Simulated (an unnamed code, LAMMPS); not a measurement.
# Elastic response of amorphous 32Ga2O3-68GeO2 (mol %) (69 atoms): runs compared

How stiff is amorphous 32Ga2O3-68GeO2 (mol %) (69 atoms), and how do its levels respond to strain?

Computed with the unnamed code: Kohn-Sham DFT, PBE, PAW (set soft_1), plane waves.

## (1) The cell as built

The cell holds 69 atoms: 12 Ga, 13 Ge and 44 O. Cell: a = 9.971 Å, b = 9.971 Å, c = 9.971 Å, α = 90.0°, β = 90.0°, γ = 90.0°. 69 atoms (12 Fe, 13 Ge, 44 O) placed at random at 3.95 g/cm³, melted at 5000 K for 10 ps at fixed volume with the Morse and Coulomb pair potential with partial charges (Pedone, Malavasi, Menziani, Cormack and Segre, J. Phys. Chem. B 110, 11780 (2006)). Quenched from 5000 K to 300 K at 20 K/ps and fixed volume, held 5 ps, then minimised at fixed cell. Then Fe was replaced by Ga and the cell scaled by 1.006 (the potential has no terms for the new elements, so the cell is a start for a DFT relaxation).

Limits known from the start: The quench rate of 20 K/ps is many orders above laboratory rates, so the cell is likely richer in defects and strain than a real sample. The network of bonds at the start is that of the classical potential that made the cell, and needn't be the one that DFT or experiment would give. Sampling is at Γ alone.

## (2) The reference run

The reference is a single point at the end of the relaxation.

Every strained cell starts from the geometry of this run, and its atoms are relaxed with the cell held.

Its input, with most atom lines left out:

```yaml
crystal:
  lattice:
    - [9.01443, 0.04056, -0.04108]
    - [0.04056, 10.21089, -0.00163]
    - [-0.04108, -0.00163, 9.89482]
  atoms:
    - { symbol: Ga, position: [0.89975, 0.01899, 0.22717] }
    - { symbol: Ga, position: [0.23755, 0.91297, 0.80368] }
    - { symbol: Ga, position: [0.02392, 0.90184, 0.53633] }
    - { symbol: Ga, position: [0.36041, 0.62203, 0.11735] }
    - { symbol: Ga, position: [0.03204, 0.3336, 0.45944] }
    - { symbol: Ga, position: [0.17566, 0.29649, 0.85413] }
    - { symbol: Ga, position: [0.32078, 0.56165, 0.75222] }
    [... atom lines 8 to 69 left out ...]
kpoints:
  mp_grid: { grid: [1, 1, 1] }
hamiltonian:
  xc: pbe
  pseudopotentials: { kind: paw, paw: { folder: soft_1 } }
scf:
  occupations: { method: fixed }
output:
  forces: true
  stress: true
  populations: true
  dos:
    method: { smearing: { sigma: 0.15 } }
    de: 0.1
    projected: { site_lists: { Ga: [Ga], Ge: [Ge], O: [O] } }
  eigenvalues: true
  write_density: true
  write_potential: true
  volumetric_format: npy
  elf: true
```

```
free energy per atom   : -1828.9510 eV/atom
r.m.s. force component : 0.00614 eV/Å
pressure               : -0.01789 GPa
```

Filled and empty levels are parted by 1.76 eV (at Γ alone); a semilocal functional tends to put such gaps too low. In a disordered cell it changes from sample to sample, and tail or defect levels can set it.

## (3) The runs

Each row is one run, on 4 threads of Arm Neoverse V1, shared host. The free energy is the program's total, comparable only between runs with the same functional, potentials and atoms.

```csv
run,atoms,outcome,"ionic steps, all passes",free energy (eV),time,host memory (GiB)
Single point at the start,69,converged,-,-126189.050,14 s,1.3
Cell and atoms relaxed,69,converged,35,-126197.618,7.3 min,1.3
Single point at the relaxed geometry,69,converged,-,-126197.618,21 s,1.3
Volume -3 %,69,converged,11,-126197.525,2.1 min,1.3
Volume +3 %,69,converged,9,-126197.441,1.9 min,1.3
Volume -6 %,69,converged,11,-126197.077,2.1 min,1.3
Volume +6 %,69,converged,9,-126196.910,1.9 min,1.4
Volume -10 %,69,converged,12,-126195.811,2.2 min,1.2
Stretched by 1 % along x,69,converged,5,-126197.576,63 s,1.3
Compressed by 1 % along x,69,converged,5,-126197.578,64 s,1.3
Sheared by 2 % in xy,69,converged,5,-126197.570,62 s,1.3
```

In some runs the program notes that the SCF threshold is loose for the stress.

## (4) Pressure against volume

Atoms are relaxed at each volume, in the scaled cell.

```csv
volume change (%),volume (Å³/atom),energy change (meV/atom),pressure (GPa),largest move on relaxing (Å),bonds,gap (eV)
-10,11.879,26.19,7.50,0.60,119,1.91
-6,12.407,7.85,3.77,0.53,116,1.90
-3,12.803,1.36,1.74,0.46,114,1.88
+0,13.199,0.00,-0.02,-,112,1.76
+3,13.595,2.57,-2.12,0.13,112,1.60
+6,13.991,10.26,-4.09,0.21,112,1.46
```

## (5) Uniaxial strain and shear

Stress (GPa, compression positive) less that of the relaxed cell, atoms relaxed:

```csv
strain,xx,yy,zz,xy,energy change (meV/atom)
stretched by 1 % along x,-1.398,-0.625,-0.470,0.044,0.61
compressed by 1 % along x,1.416,0.449,0.365,-0.069,0.58
sheared by 2 % in xy,0.113,-0.169,0.027,-0.794,0.70
```

## (6) What came out

The bulk modulus, from the slope of pressure against ln V over the three points nearest the relaxed volume, is 64.1 GPa; between neighbouring points the slope runs 86, 65, 58, 71 and 69 GPa from the smallest volume up, without a steady fall, so no pressure derivative is given. The count of bonds runs from 112 to 119 over the series, so at some points contacts cross the cutoffs. At -10 % and -6 % some atom moved by over 0.5 Å on relaxing, so those points may sit in another local minimum. The curvature of the energy over the same three points gives 53.1 GPa instead, so stress and energy disagree and the modulus is uncertain by that much. The gap goes from 1.91 eV at the smallest volume to 1.46 eV at the largest, -2.9 eV per unit of ln V by a straight line, on the run's k-points. In the Cartesian axes of the cell, finite differences give C11 = 141, C12 = 53.7, C13 = 41.8 and C66 = 39.7 GPa (the shear of 2 % is the engineering strain, εxy = 0.01). The mean of C11, C12 and C13, which equals the bulk modulus in a cubic or isotropic solid, is 78.7 GPa: it lies 23 % over the bulk modulus from the volumes. For an isotropic solid C66 would equal (C11 − C12)/2 = 43.5 GPa; so small a sample needn't be isotropic, and C66 rests on one shear. With the bulk modulus and C66 as K and G, Young's modulus would be about 99 GPa and Poisson's ratio 0.24.

Caveats: Strains are finite and relaxations stop at the force tolerance of the input, which can leave moduli too stiff; they are those of a static cell at zero temperature. Volumes are changed with the cell's shape held, so in an anisotropic solid the modulus lies over the one under free hydrostatic load. The program notes that the SCF threshold of the relaxations is loose for the stress. The cell edges changed by -10, +2 and -1 % with the Γ point alone; in so small a cell a change of shape can follow the discrete levels, so shape, energy gain and any gap at the end may be artefacts of the sampling.

The DFT runs together took 21 min of wall time.

[Logs are printed without paths, hosts, clocks, repeated set-up lines and the standing remarks that a program may print on its own settings, such as how far it seeks lower states.]

[Hosts, paths, dates, database ids (printed as entryN), source tags and the programs' standing remarks are cut or masked in the printed files.]
